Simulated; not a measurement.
# ZnS (F-43m): Mg_i (void), q = 0, part 2 of 2

One charge state (0) of a interstitial in ZnS (F-43m), run in a cell of 54 host atoms with 1 Mg put in.

Plane-wave PAW DFT, r2SCAN; relaxation and single points of a defect supercell.

So far: Set-up; Relaxation, r2SCAN.

### 2. Relaxation, r2SCAN (continued)

Level of this step: plane-wave PAW DFT, r2SCAN; relaxation of all atoms of a defect supercell; PAW set soft_1.

Relaxation path:

```
step  energy less that of the first step (eV)  largest force component (eV/Å)
   1                                   0.0000                          2.2121
   2                                  -1.1662                          1.3557
   3                                  -1.6263                          0.7491
   4                                  -1.7772                          0.1612
   5                                  -1.7640                          0.2083
   6                                  -1.7921                          0.0314
   7                                  -1.7935                          0.0132
```

Relaxation step 5 was tried and not accepted.

The atoms that moved most (Å, from the sites as typed, ahead of the random displacement, the mean shift of all atoms taken out):

```
atom      dx      dy      dz  length
 Zn5   0.169  -0.248   0.172   0.346
Zn35  -0.248   0.166   0.164   0.340
Zn13   0.164   0.161  -0.246   0.336
 S40   0.140  -0.074   0.141   0.212
 S28  -0.072   0.136   0.137   0.206
 S44   0.135   0.135  -0.069   0.203
Mg55   0.098   0.089   0.104   0.168
 S48   0.077   0.077  -0.091   0.142
```

The largest force component ends at 0.0132 eV/Å, within the tolerance of 0.02 eV/Å. The energy fell by 1.79 eV, counted from the randomly displaced start.

Neighbours of Mg55 at the end:

```
atom  distance (Å)
Zn17         2.497
 S16         2.536
 S54         2.539
 S12         2.546
 Zn5         2.618
Zn35         2.623
Zn13         2.625
 S52         2.867
 S10         2.881
 S48         2.890
```

### 3. Single point on the relaxed structure

Defect states can disperse in a cell of this size, so the energy is taken again at a 2×2×2 shifted mesh, on the relaxed structure. This run also reports how far each state near the gap is spread, and the spin density at the nuclei.

The sampling is now a 2×2×2 shifted mesh.

The input, q0_M2.point/input.yaml:

```yaml
crystal:
  checkpoint: "../q0_M2.relax.run"
  host: checkpoint
basis:
  ecutwfc: 500
  xc_grid: 2
hamiltonian:
  xc: r2scan
  pseudopotentials: { kind: paw, paw: { folder: soft_1 } }
kpoints:
  mp_grid: { grid: [2, 2, 2], shift: [0.5, 0.5, 0.5] }
magnetization:
  spin_polarized: true
  initial_magnetization: 2
  spin_locking: { lock_magnetization: hard }
scf:
  occupations: { method: fermi_dirac, width: 0.01 }
  max_iter: 60
output:
  forces: true
  eigenvalues: true
  charged_corrections:
    epsilon: 6.09
    static_epsilon: 9.21
    defect_position: [0.083333, 0.75, 0.75]
  eigenstates: { localisation: true }
  populations: true
  efg: {}
  band_densities: [{ bands: [v1, v1] }, { bands: [c1, c1] }]
  write_density: true
  write_potential: true
  volumetric_format: npy
  elf: true
checkpoint:
  read: "../q0_M2.relax.run"
  write: "../q0_M2.point.run"
  compress: false
  write_wavefunctions: false
  write_every: 100000
```

Started as:

```
$ dft run input.yaml --threads 4 --pin off --max-ram 15073MiB --backend cpu --events-out ev --progress --plain --runs-dir out
```

Numbers of over 12 decimals in the logs are rounded to 6 here.

What it wrote:

```text
[...]
crystal.checkpoint: the structure is that of <dir>, a `relax` run, at its step 7: its result, under r2scan at a charge of 0 e; 55 atoms read, 0 with a starting moment; crystal.structure_sha256 for this input is
[...]
Crystal: 55 atoms, lattice volume = 1057.178 Å³
Basis set: ecut = 500 eV, 26813 PW (Γ), exchange–correlation on 180×180×180 points (8 copies of the dense FFT grid, shifted against one another)
Bands: 304, of which v1, the nominal top of the filled ones, is band 248 counted from 1 (247 counted from 0)
Symmetry: 1 space group operations
[...]
k-points: 4 of 8 (time reversal used)
[...]
Stability of the state it starts from, as read at its close in the collinear treatment: not read, because the mixer in use, unlike msr1, does not test its closes by its own steps (another_mixer); its run was given moments
Starting moments: Σ|m| = 2 μB on 55 of 55 sites; this step starts from the density that it was given
[...]
SCF iter  14: F=-116224.727617 eV  HF=-116224.727617 eV  |F-HF|=2.47e-10  |Δ(HF+E_count)|=   4.00e-9  Δρ=4.79e-7 (↑4.61e-7 ↓4.79e-7)  dr2=7.17e-9  dr2_τ=4.84e-11  dr2_m=1.66e-10  M=2.000 μB ∫|m|=2.053 μB  ethr=3.76e-12  ⟨swp⟩=8.0  Hψ=14724  notcnv=0
SCF 1 converged in 14 iterations: F = -116224.727617 eV  dr2 = 7.17e-9
[...]
this state was not tested for a lower state beside it, because the mixer in use, unlike msr1, does not test its closes by its own steps (another_mixer; see scf.mixing.algorithm and scf.lower_state_search)
SCF converged after 14 iterations
Magnetization: 2.0000 μB (249.0000 up, 247.0000 down)
Absolute magnetization: 2.0770 μB (∫|ρ↑−ρ↓|, with the PAW one-centre terms)
[...]
Per-site moments (μB) at R_I (Å): [(0.00815558, 0.959373), (0.00663251, 0.956269), (0.00801156, 0.954384), [... 52 left out ...]
Free energy (F): -116224.727617 eV
[...]
Internal energy: -116224.722185 eV  (E = F + TS)
E sigma→0 (E₀):  -116224.724901 eV
Entropy (-TS):   -0.005431 eV (-0.099 meV/atom)
Fermi energy:    9.153533 (↑ 9.504284, ↓ 7.258467) eV
[...]
--- Forces (eV/Å), atoms counted from 1 ---
  atom   1  Zn     0.04199311     0.02420445     0.02382020
  atom   2  S     -0.04580577    -0.03250514    -0.02705919
  [... 2 atoms left out ...]
  atom   5  Zn     0.01273967    -0.00632185     0.01413070
  [... 4 atoms left out ...]
  atom  10  S     -0.10751258    -0.04520547    -0.04569254
  [... 1 atom left out ...]
  atom  12  S     -0.02590713     0.11301230    -0.02727660
  atom  13  Zn     0.01287855     0.00785525    -0.00713683
  [... 2 atoms left out ...]
  atom  16  S     -0.02814717    -0.02295936     0.09948353
  atom  17  Zn    -0.02460482    -0.02347361    -0.02130884
  [... 17 atoms left out ...]
  atom  35  Zn    -0.00530314     0.00392913     0.01798072
  [... 16 atoms left out ...]
  atom  52  S     -0.04885434    -0.10979561    -0.04826866
  [... 1 atom left out ...]
  atom  54  S      0.10633532    -0.02479209    -0.02698465
  atom  55  Mg     0.04210102     0.04520851     0.04154011
  max |Σ_I F_I| component: 8.09e-4 eV/Å
--- PAW observables at the nuclei: V_zz in 10²¹ V/m², potentials from the cell's mean, atoms counted from 1 ---
  [... 8 lines on atoms farther from the defect left out ...]
  atom   5  Zn V_zz =    -6.434736   η = 0.4892   by run symmetry: allowed
            electrostatic potential = -3942.293334 V   contact ρ = 169885.985310 e/Å³   contact ρ_s (e/Å³): all electrons +4.643207, valence +4.688709
  [... 8 lines on atoms farther from the defect left out ...]
  atom  10  S  V_zz =    +2.263227   η = 0.2793   by run symmetry: allowed
[...]
atom  12  S  V_zz =    -1.888493   η = 0.6684   by run symmetry: allowed
[...]
atom  13  Zn V_zz =    -6.340322   η = 0.5028   by run symmetry: allowed
[...]
atom  16  S  V_zz =    -1.868916   η = 0.7399   by run symmetry: allowed
[...]
atom  17  Zn V_zz =    -7.684917   η = 0.0297   by run symmetry: allowed
[...]
atom  35  Zn V_zz =    -6.388993   η = 0.4991   by run symmetry: allowed
[...]
atom  52  S  V_zz =    +2.270448   η = 0.2797   by run symmetry: allowed
[...]
atom  54  S  V_zz =    -1.883840   η = 0.7132   by run symmetry: allowed
[...]
atom  55  Mg V_zz =    -1.087168   η = 0.0104   by run symmetry: allowed
[...]
--- Band table (eV; the first three rows and the last of 8) ---
[...]
[... further k-points left out ...]
--- Löwdin populations: 55 sites ---
  site symbol       q [e]    m [muB]
     0     Zn     10.6886     0.0174
     1      S      7.1273     0.0056
  [... 2 atoms left out ...]
     4     Zn     10.7738     0.0787
  [... 4 atoms left out ...]
     9      S      7.1416     0.0806
  [... 1 atom left out ...]
    11      S      7.1585     0.0248
    12     Zn     10.7671     0.0719
  [... 2 atoms left out ...]
    15      S      7.1585     0.0251
    16     Zn     10.8402     0.1497
  [... 17 atoms left out ...]
    34     Zn     10.7693     0.0740
  [... 16 atoms left out ...]
    51      S      7.1426     0.0812
  [... 1 atom left out ...]
    53      S      7.1584     0.0250
    54     Mg      8.7900     0.2528
  spilling = 0.011624 (of n_electrons = 496.000000)
--- Band densities, each state counted as filled ---
  window                                       electrons  max residual (eV)  cut levels
  bands: [v1, v1]                    1.000000 + 1.000000             2.4e-4           0
  bands: [c1, c1]                    1.000000 + 1.000000             2.5e-4           0
```

Run time: 9.6 min. Hardware: 4 threads of Arm Neoverse V1, shared host; peak memory 8.1 GiB; 37 min of CPU time.

Under r2SCAN at a 2×2×2 shifted mesh the largest force component on this structure is 0.11 eV/Å, so it isn't at rest in these settings.

From eigenstates.tsv, first k-point; energies on the run's zero. The participation number counts the atoms that a state is spread over, of 55; bands count from 0.

```
spin  band  energy (eV)  occupation  participation  largest share on  share
down   241        5.111        1.00           36.1               S22   0.04
down   242        5.174        1.00           43.6               S20   0.04
down   243        5.277        1.00           41.6               S48   0.04
down   244        5.277        1.00           41.6               S18   0.04
down   245        5.701        1.00           39.0               S22   0.04
down   246        5.702        1.00           39.0               S26   0.04
down   247        8.809        0.00           50.8              Mg55   0.03
down   248        9.434        0.00           29.0              Zn17   0.08
down   249        9.636        0.00           36.3              Mg55   0.08
down   250        9.748        0.00           37.0               Zn5   0.05
down   251        9.818        0.00           29.0               Zn5   0.08
  up   244        5.255        1.00           41.9               S32   0.04
  up   245        5.679        1.00           39.1               S20   0.04
  up   246        5.679        1.00           39.1               S20   0.04
  up   247        8.508        1.00           19.8              Mg55   0.12
  up   248        8.978        1.00           29.0              Zn17   0.07
  up   249        9.485        0.88           44.1               Zn5   0.04
  up   250        9.648        0.00           31.1              Mg55   0.07
  up   251        9.723        0.00           25.5               Zn5   0.09
  up   252        9.725        0.00           25.5              Zn13   0.10
  up   253        9.792        0.00           42.8              Zn45   0.07
  up   254        9.900        0.00           48.2               Zn5   0.04
```

Löwdin populations of the atoms near the centre, and their excess over far atoms of the same element, which can also hold differences between inequivalent host sites (the log counts sites from 0):

```
atom  distance from the centre (Å)  electrons  excess
Mg55                          0.17      8.790       -
Zn17                          2.33     10.840   0.159
 S12                          2.63      7.158   0.032
 S54                          2.63      7.158   0.031
 S16                          2.64      7.159   0.032
Zn13                          2.66     10.767   0.086
Zn35                          2.67     10.769   0.089
 Zn5                          2.68     10.774   0.093
```

The largest moments in the atoms' spheres: Mg55 0.11, S52 0.07, S48 0.07, S10 0.07, Zn17 0.07, Zn5 0.02 μB.

Contact couplings A = (2/3) μ0 ge μB gN μN ρs / (2S h), for each element's most abundant magnetic isotope:

```
atom  isotope  distance from the centre (Å)  contact spin density (e/Å³)  A (MHz)
Zn17     67Zn                          2.33                         10.8    224.2
 Zn5     67Zn                          2.68                         4.64     96.4
Zn35     67Zn                          2.67                         4.37     90.7
Mg55     25Mg                          0.17                         4.44    -90.1
Zn13     67Zn                          2.66                         4.24     88.1
 S48      33S                          2.79                         3.04     77.4
 S10      33S                          2.79                         3.03     77.2
 S52      33S                          2.78                         3.03     77.2
 S16      33S                          2.64                         1.72     43.7
 S54      33S                          2.63                         1.69     43.1
```

Spin density in the ac plane at fractional y = 0.750, through the centre, with atoms of Mg within 0.45 Å of it.

Values in units of 1e-2 e/Å³, 13 rows by 16 columns, each cell a mean:
```
0.7 0.3 0.1 0.0 0.1 0.1 0.2 0.1 0.0 0.1 0.1 0.1 0.0 0.1 0.2 0.5
0.7 0.4 0.1 0.0 0.0 0.1 0.1 0.1 0.0 0.0 0.1 0.1 0.0 0.0 0.0 0.5
2.2 1.1 0.5 0.2 0.1 0.1 0.1 0.1 0.0 0.1 0.1 0.1 0.1 0.1 0.7 2.7
8.0 2.6 1.0 0.6 0.4 0.6 0.4 0.2 0.1 0.1 0.2 0.2 0.2 0.2 1.2 4.9
5.5 5.7 2.1 0.6 0.5 1.0 0.8 0.3 0.1 0.1 0.1 0.3 0.2 0.1 0.4 1.8
1.2 1.4 0.6 0.1 0.2 0.7 0.9 0.4 0.0 0.0 0.1 0.2 0.1 0.0 0.0 0.3
0.2 0.2 0.0 0.0 0.0 0.2 0.4 0.3 0.1 0.0 0.1 0.1 0.1 0.1 0.0 0.1
0.2 0.2 0.1 0.1 0.0 0.1 0.2 0.2 0.2 0.1 0.1 0.1 0.1 0.1 0.2 0.2
0.3 0.2 0.1 0.1 0.1 0.1 0.1 0.1 0.1 0.1 0.1 0.2 0.1 0.1 0.1 0.2
0.1 0.1 0.0 0.0 0.1 0.1 0.1 0.0 0.0 0.0 0.1 0.1 0.1 0.0 0.0 0.1
0.1 0.1 0.0 0.0 0.0 0.1 0.1 0.0 0.0 0.0 0.1 0.2 0.1 0.1 0.1 0.1
0.3 0.1 0.1 0.1 0.1 0.1 0.1 0.1 0.1 0.1 0.1 0.1 0.2 0.4 0.5 0.5
0.7 0.3 0.1 0.1 0.2 0.2 0.1 0.1 0.1 0.1 0.1 0.1 0.1 0.4 0.8 1.0
```
Columns run along a (11.4 Å), rows up along c (11.4 Å). Atoms in or near the plane, at fractional coordinates: Mg at (0.09, 0.75).

ELF in the ac plane at fractional y = 0.750, through the centre, with atoms of Mg within 0.45 Å of it. It is the smooth field of the valence electrons, not physical close to the nuclei.

Values, 13 rows by 16 columns, each cell a mean:
```
0.20 0.10 0.08 0.12 0.15 0.15 0.13 0.08 0.11 0.15 0.15 0.14 0.08 0.09 0.13 0.20
0.17 0.11 0.20 0.21 0.12 0.14 0.12 0.12 0.20 0.13 0.13 0.13 0.09 0.15 0.12 0.16
0.16 0.22 0.13 0.17 0.10 0.04 0.03 0.04 0.12 0.13 0.06 0.03 0.03 0.07 0.14 0.20
0.34 0.23 0.21 0.14 0.17 0.10 0.04 0.03 0.11 0.14 0.13 0.07 0.02 0.07 0.15 0.30
0.27 0.33 0.11 0.18 0.22 0.16 0.13 0.07 0.09 0.15 0.13 0.14 0.08 0.09 0.14 0.15
0.15 0.16 0.14 0.12 0.13 0.15 0.15 0.13 0.14 0.13 0.14 0.15 0.13 0.21 0.18 0.14
0.06 0.05 0.07 0.15 0.10 0.07 0.08 0.08 0.14 0.14 0.07 0.06 0.05 0.15 0.20 0.11
0.06 0.02 0.04 0.11 0.11 0.07 0.02 0.03 0.09 0.12 0.09 0.03 0.02 0.07 0.13 0.12
0.14 0.07 0.05 0.14 0.15 0.15 0.09 0.04 0.12 0.15 0.14 0.12 0.04 0.07 0.15 0.14
0.15 0.13 0.12 0.12 0.14 0.15 0.13 0.11 0.13 0.14 0.15 0.15 0.11 0.13 0.13 0.15
0.10 0.09 0.14 0.19 0.11 0.10 0.10 0.10 0.20 0.14 0.10 0.11 0.08 0.15 0.15 0.09
0.04 0.02 0.05 0.11 0.10 0.04 0.02 0.03 0.09 0.11 0.06 0.03 0.03 0.09 0.14 0.11
0.12 0.04 0.05 0.14 0.15 0.14 0.06 0.03 0.12 0.15 0.14 0.09 0.03 0.09 0.15 0.15
```
Columns run along a (11.4 Å), rows up along c (11.4 Å). Atoms in or near the plane, at fractional coordinates: Mg at (0.09, 0.75).

ELF of down spins in the ac plane at fractional y = 0.750, through the centre, with atoms of Mg within 0.45 Å of it. It is the smooth field of the valence electrons, not physical close to the nuclei.

Ten even steps from '0' (0.01) to '9' (0.33), each cell a mean:
```
44211124443442112344444321123444
76323333444443233334444322332467
76435764334443246533344322454346
11113786422222135653222211355432
18862355320000013443100000124431
17658223221000001233210000012332
32789425542100002344432000023344
54223128754321002344344210123334
34421136754432111344334322223333
33334433554433333234444433454334
33323553333333345533344333687533
22112455322222224553222212477642
00000133321000012333200000134431
10000122221000001232210000023332
31000134433200002344331000123443
43200134444421002444443200124443
34321124444442112344334321123443
44333333444443233334444333333344
44333554334443346543344323454333
22212565322222135653222211355421
00001234321000012443100000133321
10000123321000001232210000123332
21000134443200002344331000133333
32100134444421002444443200123444
```
Columns run along a (11.4 Å), rows up along c (11.4 Å). Atoms in or near the plane, at fractional coordinates: Mg at (0.09, 0.75).

From the caveats of place-levels on the r2SCAN run of this state at a 2×2×2 shifted mesh, each cut to its opening words:

- charge 0 (2 μB): its alignment with the host at atomic sites is doubtful: the mean over the far sites moves by -0.0690 eV from their farther parts to their nearer, more than [...]
- charge 0 (2 μB): its moments are held at its close (magnetization.spin_locking), by a field of 0.348 eV a Bohr magneton, and its energy and levels are of the state that this [...]
- charge 0 (2 μB): flagged: stability check not made

### 4. Results

```yaml
charge: 0
total_moment: 2.00 μB, locked in the input
energy_over_the_lowest_state_of_this_charge_uncorrected: 0.17 eV
energy_gained_in_the_first_finished_relaxation_of_this_state_as_set_up: 1.79 eV, from the start as set up
largest_displacement_from_the_places_given_at_the_start: 0.35 Å
neighbours_of_mg55: Zn 2.50, S 2.54, S 2.54, S 2.55, Zn 2.62, Zn 2.62, Zn 2.63 Å
states_at_the_filling_edge: filled in part
```

In words: At charge 0 the cell relaxes by 1.79 eV from its start (a figure that depends in part on that start) in its first finished relaxation; after the last one (r2SCAN) atoms stand up to 0.35 Å from the places given at the start. place-levels (r2SCAN) holds charge 0 at 0 μB (lowest) and 2 μB (0.21 eV over the lowest), and puts (+1/0) at 2.70 eV (with band filling) above the valence top, with a gap of 2.70 eV. Another run of this charge, with another spin or start, lies 0.17 eV lower under r2SCAN at a 2×2×2 shifted mesh, a margin that sampling or further relaxation can turn. The energy fell by 1.793 eV from the randomly displaced start; against the sites as typed, Zn5 ends farthest off, by 0.35 Å, once the mean shift is taken out. Under r2SCAN at a 2×2×2 shifted mesh, some levels at the filling edge are filled in part, under a smearing of 0.01 eV. Under r2SCAN the spin or a carrier reads as spread out; as far as it is, those hyperfine couplings shrink as the cell grows and aren't those of a centre alone. Limits: r2SCAN makes the gap too small and tends to spread out bound carriers; force components of up to 0.11 eV/Å remain in a run at the final settings.

[Logs are printed without paths, hosts, clocks, repeated set-up lines and the standing remarks that a program may print on its own settings, such as how far it seeks lower states.]

[Hosts, paths, dates, database ids (printed as entryN), source tags and the programs' standing remarks are cut or masked in the printed files.]

[A defect's name tells the site on which it was built; relaxed atoms can leave that site.]

[For some hosts the program warned that the k-mesh of the response run may be too coarse for force constants and the static dielectric constant; such warnings are not shown here.]
